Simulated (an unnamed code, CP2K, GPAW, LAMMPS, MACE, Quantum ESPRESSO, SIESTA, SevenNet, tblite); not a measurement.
**CP2K on liquid N-methylformamide at 298 K (108 atoms): settings against a plane-wave reference**

Wanted: CP2K inputs and outputs for liquid N-methylformamide at 298 K (108 atoms), checked against a plane-wave reference.

Program: CP2K 2026.2. Level of theory: the method is named at each step. Results are calculated unless marked as measured.

## 1. Set-up

The cell holds 108 atoms: 24 C, 12 N, 12 O and 60 H. Its edges and angles: a = 10.550 Å, b = 10.550 Å, c = 10.550 Å, α = 90.0°, β = 90.0°, γ = 90.0°. 12 N-methylformamide placed at random, at 1 g/cm³; overlaps pushed apart, then 10 ps at 398 K with MMFF94 bonds, angles, torsions, charges and radii (Halgren, J. Comput. Chem. 17, 490 (1996)) in harmonic and 12-6 forms. Snapshot after 20 ps at 298 K and fixed volume.

The yardstick, on the same geometry:

* method: Kohn-Sham DFT, PBE, SSSP efficiency 1.3.0 pseudopotentials, plane waves (Quantum ESPRESSO 7.5); sssp-pbe-1.3.0-efficiency, cutoffs 60/480 Ry, Γ point
* r.m.s. force component: 0.9497 eV/Å
* longest force: 3.905 eV/Å
* pressure: 2.28 GPa
* gap (highest filled to lowest empty level): 4.049 eV
* time: 2.4 min on 2 MPI ranks of Arm Neoverse V1, shared host
* CPU time: 4.8 min

## 2. PBE, DZVP-MOLOPT-SR, 210/50 Ry, OT DIIS

Method: Kohn-Sham DFT, PBE, GTH-PBE pseudopotentials, Gaussian and plane waves, DZVP-MOLOPT-SR-GTH, orbital transformation.

File input.inp:

```
&GLOBAL
  PROJECT cell
  RUN_TYPE ENERGY_FORCE
  PRINT_LEVEL LOW
&END GLOBAL
&FORCE_EVAL
  METHOD QS
  STRESS_TENSOR ANALYTICAL
  &DFT
    BASIS_SET_FILE_NAME BASIS_MOLOPT
    POTENTIAL_FILE_NAME GTH_POTENTIALS
    &MGRID
      CUTOFF 210
      REL_CUTOFF 50
    &END MGRID
    &QS
      EPS_DEFAULT 1.0E-12
    &END QS
    &SCF
      SCF_GUESS ATOMIC
      EPS_SCF 1.0E-06
      MAX_SCF 30
      &OT
        MINIMIZER DIIS
        PRECONDITIONER FULL_ALL
        ENERGY_GAP 0.001
      &END OT
      &OUTER_SCF
        EPS_SCF 1.0E-06
        MAX_SCF 8
      &END OUTER_SCF
      &PRINT
        &RESTART OFF
        &END RESTART
      &END PRINT
    &END SCF
    &XC
      &XC_FUNCTIONAL PBE
      &END XC_FUNCTIONAL
    &END XC
    &PRINT
      &MULLIKEN ON
      &END MULLIKEN
      &HIRSHFELD ON
        SHAPE_FUNCTION DENSITY
      &END HIRSHFELD
      &MO_CUBES
        NHOMO 1
        NLUMO 4
        WRITE_CUBE F
      &END MO_CUBES
    &END PRINT
  &END DFT
  &SUBSYS
    &CELL
      A 10.55022 0.00000 0.00000
      B 0.00000 10.55022 0.00000
      C 0.00000 0.00000 10.55022
    &END CELL
    &TOPOLOGY
      COORD_FILE_NAME structure.xyz
      COORD_FILE_FORMAT XYZ
    &END TOPOLOGY
    &KIND C
      BASIS_SET DZVP-MOLOPT-SR-GTH-q4
      POTENTIAL GTH-PBE-q4
    &END KIND
    &KIND N
      BASIS_SET DZVP-MOLOPT-SR-GTH-q5
      POTENTIAL GTH-PBE-q5
    &END KIND
    &KIND O
      BASIS_SET DZVP-MOLOPT-SR-GTH-q6
      POTENTIAL GTH-PBE-q6
    &END KIND
    &KIND H
      BASIS_SET DZVP-MOLOPT-SR-GTH-q1
      POTENTIAL GTH-PBE-q1
    &END KIND
  &END SUBSYS
  &PRINT
    &FORCES ON
    &END FORCES
    &STRESS_TENSOR ON
    &END STRESS_TENSOR
  &END PRINT
&END FORCE_EVAL
```

File structure.xyz:

```xyz
108

C 4.46696 10.45464 2.75635
N 3.07075 10.25882 2.70138
C 2.21776 0.46927 3.45910
O 2.54303 1.31350 4.29658
H 4.89256 10.16978 1.78404
H 4.62427 0.99911 2.92410
H 4.86513 9.88819 3.60775
H 2.67976 9.67392 1.98312
H 1.15441 0.23379 3.23660
C 0.94773 5.73510 8.87041
N 0.38973 6.29943 10.13285
C 9.66991 6.80996 10.10743
O 9.03194 6.84467 9.05072
H 0.35280 5.91688 7.98504
H 1.95095 6.09940 8.66173
H 0.91449 4.68746 9.05378
H 1.01324 6.42772 0.43298
H 9.37535 7.27459 0.51316
C 6.59684 3.06568 2.13716
N 7.49762 4.14413 1.95401
C 8.43733 4.32538 2.97717
O 8.81798 3.47904 3.75799
H 7.05525 2.19455 2.53786
H 5.84134 3.38778 2.90521
H 6.07608 2.77576 1.18764
H 7.32586 4.98108 1.37912
H 8.98784 5.24947 2.77450
C 2.87388 2.40007 7.08700
N 3.87794 2.83178 6.04728
C 4.74844 3.87773 6.32222
O 4.97464 4.32686 7.42261
H 1.90326 2.73208 6.63092
H 2.98033 1.29947 7.14915
H 3.08256 2.85795 8.07324
H 3.71410 2.57446 5.09101
H 5.28840 4.16048 5.43663
C 4.10235 5.05334 0.59155
N 4.89551 5.25781 9.96542
C 5.94167 6.07207 10.05942
O 6.51339 6.38911 0.56117
H 4.33656 5.84514 1.37438
H 3.06494 5.17003 0.30902
H 4.40282 4.05181 0.95838
H 4.65518 4.89572 8.99754
H 6.37814 6.21788 9.10505
C 1.13035 3.26403 1.54170
N 1.62252 3.78690 2.77914
C 1.62864 5.07487 3.17678
O 1.46310 6.05994 2.43752
H 0.32347 2.47571 1.75134
H 0.81110 4.13569 0.96134
H 1.84207 2.79855 0.93391
H 1.99283 3.07971 3.39675
H 1.82202 5.22088 4.23845
C 7.59901 6.94067 4.95206
N 6.91061 7.48158 3.84492
[... 48 atom lines left out ...]
H 0.60822 0.35217 8.18739
H 2.10414 0.10413 9.17310
H 9.85855 0.70402 10.07557
H 9.96743 10.21557 1.46142
```

Run with:

```console
$ OMP_NUM_THREADS=2 cp2k.psmp -i input.inp > output.txt
```

Numbers of over 12 decimals in the logs are rounded to 6 here.

Output:

```text
CP2K| version string:                                       CP2K version 2026.2
 CP2K| Input file name                                                 input.inp
 GLOBAL| Basis set file name                                        BASIS_MOLOPT
 GLOBAL| Potential file name                                      GTH_POTENTIALS
 GLOBAL| Run type                                                   ENERGY_FORCE
 GLOBAL| Total number of message passing processes                             1
 GLOBAL| Number of threads for this process                                    2
 TOTAL NUMBERS AND MAXIMUM NUMBERS
  Total number of            - Atomic kinds:                                   4
                             - Atoms:                                        108
                             - Shell sets:                                   108
                             - Shells:                                       420
                             - Primitive Cartesian functions:                540
                             - Cartesian basis functions:                    972
                             - Spherical basis functions:                    924
  Maximum angular momentum of- Orbital basis functions:                        2
                             - Local part of the GTH pseudopotential:          2
                             - Non-local part of the GTH pseudopotential:      0
 SCF PARAMETERS         Density guess:                                    ATOMIC
                        max_scf:                                              30
                        eps_scf:                                        1.00E-06
                        Outer loop SCF in use
                        eps_scf                                         1.00E-06
                        max_scf                                                8
 Extrapolation method: initial_guess
 Number of electrons:                                                        288
[... lines left out ...]
  Step     Update method    Convergence         Total energy    Change
[... lines left out ...]
  Total energy:                                              -483.909950
[... lines left out ...]
                                         using   7 DIIS vectors
                                         safer DIIS on
  Preconditioner : FULL_ALL            : diagonalization, state selective
  Precond_solver : DEFAULT
  stepsize       :    0.15000000                  energy_gap     :    0.00100000
  eps_taylor     :   0.10000E-15                  max_taylor     :             4
  ----------------------------------- OT ---------------------------------------
  Step     Update method    Convergence         Total energy    Change
[...]
5 OT DIIS     0.15E+00      -     0.00000182      -483.9106777856 -1.13E-07
     6 OT DIIS     0.15E+00      -     0.00000079      -483.9106777984 -1.28E-08
  *** SCF run converged in     6 steps ***
  Electronic density on regular grids:       -287.9999883912        0.0000116088
  Core density on regular grids:              287.9999998857       -0.0000001143
  Total charge density on r-space grids:        0.0000114946
  Total charge density g-space grids:           0.0000114946
  Overlap energy of the core charge distribution:               2.20514e-05
  Self energy of the core charge distribution:              -1201.190539
  Core Hamiltonian energy:                                    363.005897
  Hartree energy:                                             490.727530
  Exchange-correlation energy:                               -136.453588
  Total energy:                                              -483.910678
  outer SCF iter =    2 RMS gradient =   0.79E-06 energy =       -483.9106777984
  outer SCF loop converged in   2 iterations or   36 steps
 !-----------------------------------------------------------------------------!
                     Mulliken Population Analysis
 #  Atom  Element  Kind  Atomic population                           Net charge
       1     C        1          4.242254                             -0.242254
       2     N        2          4.910857                              0.089143
       3     C        1          3.886701                              0.113299
[...]
107     H        4          0.900796                              0.099204
     108     H        4          0.949530                              0.050470
 # Total charge                            288.000000                 -0.000000
 !-----------------------------------------------------------------------------!
 !-----------------------------------------------------------------------------!
                           Hirshfeld Charges
  #Atom  Element  Kind  Ref Charge     Population                    Net charge
      1       C      1       4.000          4.073                        -0.073
      2       N      2       5.000          5.082                        -0.082
      3       C      1       4.000          3.875                         0.125
[...]
107       H      4       1.000          0.897                         0.103
    108       H      4       1.000          0.967                         0.033
  Total Charge                                                            0.000
 !-----------------------------------------------------------------------------!
  Eigenvalues of the occupied subspace spin            1
      -0.82287110     -0.81525045     -0.81268686     -0.81100581
      -0.81092609     -0.80925899     -0.79807907     -0.79693982
      -0.79453308     -0.79155998     -0.78490994     -0.77545655
[...]
-0.05428456     -0.05169023     -0.04878038     -0.03801238
 Fermi Energy [eV] :   -1.034369
  Using OT eigensolver for additional unoccupied orbitals spin            1
  Lowest Eigenvalues of the unoccupied subspace spin            1
 OT| Eigensolver reached convergence in 247 iterations
       0.11164238      0.11456397      0.11912962      0.12324901
 HOMO - LUMO gap [eV] :    4.072313
 ENERGY| Total FORCE_EVAL ( QS ) energy [hartree]           -483.910678
 FORCES| Atomic forces [hartree/bohr]
 FORCES|   Atom     x               y               z               |f|
 FORCES|      1  1.79873241E-02  1.89899675E-02  1.18351393E-03   2.61832657E-02
 FORCES|      2 -2.84512872E-02  2.11184853E-02  2.25395065E-02   4.19939939E-02
 FORCES|      3 -1.01392352E-02 -3.25367383E-02 -3.15123977E-02   4.64163187E-02
[...]
FORCES|    107 -1.38638670E-02  1.74232688E-02 -8.03695519E-03   2.36721303E-02
 FORCES|    108 -1.62328303E-02 -3.70135310E-03  9.69716183E-03   1.92675827E-02
 FORCES| Sum    -1.24536654E-02 -1.98741761E-02 -2.04311644E-02
 FORCES| Total atomic force                                       3.11048089E-02
 STRESS| Analytical stress tensor [bar]
 STRESS|                        x                   y                   z
 STRESS|      x        3.24282723393E+04  -1.22148039515E+03   7.37275632859E+03
 STRESS|      y       -1.22148039515E+03   2.41615716396E+04   4.02784648529E+03
 STRESS|      z        7.37275632859E+03   4.02784648529E+03   3.07672682584E+04
 STRESS| 1/3 Trace                                             2.91190374124E+04
```

Banners, paths, timers and routine set-up lines are dropped from the logs unmarked, and long logs keep their key lines alone; longer cuts are marked.

Compared with the plane-wave run:

* r.m.s. force component: 0.9934 eV/Å
* r.m.s. difference of force components: 143 meV/Å
* longest difference of force vectors: 702 meV/Å
* force difference over r.m.s. force: 15.06 %
* slope of forces against the reference's: 1.036
* correlation of force components: 0.9902
* gap (highest filled to lowest empty level): 4.072 eV
* gap difference: 0.0231 eV
* pressure: 2.912 GPa
* pressure difference: 0.6316 GPa

This is a coarse setting, run to see what it loses.

Length of the force difference by element (eV/Å):

| element | atoms | mean | most |
| --- | --- | --- | --- |
| C | 24 | 0.35 | 0.51 |
| H | 60 | 0.075 | 0.20 |
| N | 12 | 0.17 | 0.26 |
| O | 12 | 0.45 | 0.70 |

The surroundings of O76, which bears the longest force, nearest first, numbered as they follow in the input and with coordinates relative to it.

```
atom      x      y      z  distance (Å)  bonds  Hirshfeld charge (e)     Fx     Fy  Fz (eV/Å)
 O76   0.00   0.00   0.00          0.00      1                 -0.24   2.98  -3.34      -1.04
 C75  -0.60   1.00   0.26          1.20      3                  0.11  -2.00   2.59       2.11
 H81  -1.38   1.35  -0.41          1.97      1                  0.03  -0.38   0.68      -0.34
 H62   1.85   0.81  -0.22          2.03      1                  0.10  -0.14   0.08      -0.31
 N74  -0.51   1.67   1.45          2.27      3                 -0.09  -0.42  -1.25      -2.31
 H77   1.00   0.39   2.30          2.54      1                  0.04  -0.99   0.57      -0.02
 H54  -2.31  -1.03   0.27          2.54      1                  0.04   0.16  -0.24       0.37
 H41   0.21  -0.40  -2.60          2.64      1                  0.04  -0.11  -0.99      -0.82
 H36   1.16  -2.09   1.47          2.80      1                  0.04   0.51   0.47      -0.77
 C73   0.41   1.32   2.49          2.85      4                 -0.07   2.38   0.95      -0.95
 C48  -2.50  -1.17  -0.79          2.88      3                  0.12   0.20   0.15      -0.61
```

Forces lie 15 % from the reference's.

The forces add up to 1.6 eV/Å instead of zero, usually a sign of too coarse a grid.

## 3. PBE, DZVP-MOLOPT-SR, 300/50 Ry, OT DIIS

Method: Kohn-Sham DFT, PBE, GTH-PBE pseudopotentials, Gaussian and plane waves, DZVP-MOLOPT-SR-GTH, orbital transformation.

Edit input.inp of step 2 so:

```diff
@@ -12,3 +12,3 @@
     &MGRID
-      CUTOFF 210
+      CUTOFF 300
       REL_CUTOFF 50
@@ -59,6 +59,29 @@
     &END CELL
-    &TOPOLOGY
-      COORD_FILE_NAME structure.xyz
-      COORD_FILE_FORMAT XYZ
-    &END TOPOLOGY
+    &COORD
+      C 4.46696 10.45464 2.75635
+      N 3.07075 10.25882 2.70138
+      C 2.21776 0.46927 3.45910
+      O 2.54303 1.31350 4.29658
+      H 4.89256 10.16978 1.78404
+      H 4.62427 0.99911 2.92410
+      H 4.86513 9.88819 3.60775
+      H 2.67976 9.67392 1.98312
+      H 1.15441 0.23379 3.23660
+      C 0.94773 5.73510 8.87041
+      N 0.38973 6.29943 10.13285
+      C 9.66991 6.80996 10.10743
+      O 9.03194 6.84467 9.05072
+      H 0.35280 5.91688 7.98504
+      H 1.95095 6.09940 8.66173
+      H 0.91449 4.68746 9.05378
+      H 1.01324 6.42772 0.43298
+      H 9.37535 7.27459 0.51316
+      C 6.59684 3.06568 2.13716
+      N 7.49762 4.14413 1.95401
+[... 84 atom lines left out ...]
+      H 0.60822 0.35217 8.18739
+      H 2.10414 0.10413 9.17310
+      H 9.85855 0.70402 10.07557
+      H 9.96743 10.21557 1.46142
+    &END COORD
     &KIND C
```

Output:

```text
CP2K| version string:                                       CP2K version 2026.2
 CP2K| Input file name                                                 input.inp
 GLOBAL| Basis set file name                                        BASIS_MOLOPT
 GLOBAL| Potential file name                                      GTH_POTENTIALS
[... lines left out ...]
  Total energy:                                              -483.902074
[... lines left out ...]
  Step     Update method    Convergence         Total energy    Change
[... lines left out ...]
  *** SCF run converged in     6 steps ***
[... lines left out ...]
  Total energy:                                              -483.902803
[... lines left out ...]
  outer SCF loop converged in   2 iterations or   36 steps
[... lines left out ...]
 Fermi Energy [eV] :   -1.029055
[... lines left out ...]
 OT| Eigensolver reached convergence in 247 iterations
[... lines left out ...]
 ENERGY| Total FORCE_EVAL ( QS ) energy [hartree]           -483.902803
[... lines left out ...]
 FORCES|      1  1.75395922E-02  1.98311205E-02  1.45883596E-03   2.65148795E-02
 FORCES|      2 -2.78417501E-02  2.41697200E-02  2.30388310E-02   4.34755810E-02
 FORCES|      3 -9.28465312E-03 -3.19455304E-02 -3.15304199E-02   4.58354566E-02
[...]
FORCES|    107 -1.31968549E-02  1.70660539E-02 -7.43143268E-03   2.28173918E-02
 FORCES|    108 -1.56280527E-02 -3.53421365E-03  9.06372580E-03   1.84086344E-02
 FORCES| Sum     1.51498563E-02  4.05633421E-03 -1.99736699E-03
 FORCES| Total atomic force                                       1.58101698E-02
 STRESS| Analytical stress tensor [bar]
 STRESS|                        x                   y                   z
 STRESS|      x        3.19116405992E+04  -1.24868488462E+03   7.38942725615E+03
 STRESS|      y       -1.24868488462E+03   2.38310429157E+04   4.05045214920E+03
 STRESS|      z        7.38942725615E+03   4.05045214920E+03   3.02822100825E+04
 STRESS| 1/3 Trace                                             2.86749645325E+04
```

Against the reference:

| Property | Result |
| --- | --- |
| r.m.s. force component | 0.9947 eV/Å |
| r.m.s. difference of force components | 141.3 meV/Å |
| longest difference of force vectors | 637.6 meV/Å |
| force difference over r.m.s. force | 14.88 % |
| slope of forces against the reference's | 1.038 |
| correlation of force components | 0.9905 |
| gap (highest filled to lowest empty level) | 4.07 eV |
| gap difference | 0.0209 eV |
| pressure | 2.868 GPa |
| pressure difference | 0.5872 GPa |

This is a coarse setting, run to see what it loses.

Against the first run (15 %), the force difference from the reference is 15 %.

The forces add up to 0.81 eV/Å instead of zero, usually a sign of too coarse a grid.

## 4. The ladder

Differences are against the plane-wave reference, forces as r.m.s. over components; share is that over the reference's r.m.s. force, slope the least-squares factor from reference forces to these. Total energies of different programs have different zeros and aren't compared.

```
                                                  run  Δ force, r.m.s. (meV/Å)  share (%)  slope  Δ pressure (GPa)  Δ gap (eV)  cores  CPU time  memory (GiB)
                                            reference                        -          -      -                 -           -      2   4.8 min           2.6
CP2K PBE, DZVP-MOLOPT-SR, 210/50 Ry, OT DIIS (coarse)                      143       15.1  1.036             0.632      0.0231      2         -             -
CP2K PBE, DZVP-MOLOPT-SR, 300/50 Ry, OT DIIS (coarse)                      141       14.9  1.038             0.587      0.0209      2         -             -
```

Rows marked coarse were listed beforehand as settings not expected to be converged; some can still land near the reference.

CPU time is summed over cores on a shared host, where runs went side by side, so it is rough. Memory under MPI is the largest rank's times the ranks.

Further runs of this program without a result: CP2K HSE06 with ADMM, PBE0 potentials, DZVP-UZH, 600/50 Ry, OT DIIS (cut off at its time limit).

## 5. Summary of results

```yaml
nearest_in_forces: a tie at 15 % of 2 runs: CP2K PBE, DZVP-MOLOPT-SR, 210/50 Ry, OT DIIS (coarse); CP2K PBE, DZVP-MOLOPT-SR, 300/50 Ry, OT DIIS (coarse)
```

Runs with settings chosen to be coarse differ by 15 % in each run, their programs' other errors included. At the same functional, the gap of these runs lies 0.02 eV above the reference's 4.05 eV. The reference's pressure holds the uncorrected Pulay stress of its 60 Ry basis, so small pressure differences, and their order, may be the reference's own error. The network of contacts between molecules at the start is that of the classical potential that made the cell, and needn't be the one that DFT or experiment would give. The reference's PBE has no dispersion term, which matters for the binding between molecules or layers. The density was typed from a rule of thumb and may lie off the real one at this temperature. The electronic-structure runs sample only Γ, in a cell whose shortest periodic width is 11 Å.

[Also dropped from logs without a mark: logging warnings of Python, and SIESTA's first energy breakdown and zero terms.]

[Logs are printed without paths, hosts, clocks, repeated set-up lines and the standing remarks that a program may print on its own settings, such as how far it seeks lower states.]

[Hosts, paths, dates, database ids (printed as entryN), source tags and the programs' standing remarks are cut or masked in the printed files.]

[The MMFF94 radii named for the starting cell were scaled by 0.96; in molecules described by MMFF94, hydrogen bound to N, O or S took a small fixed 12-6 site in their place.]
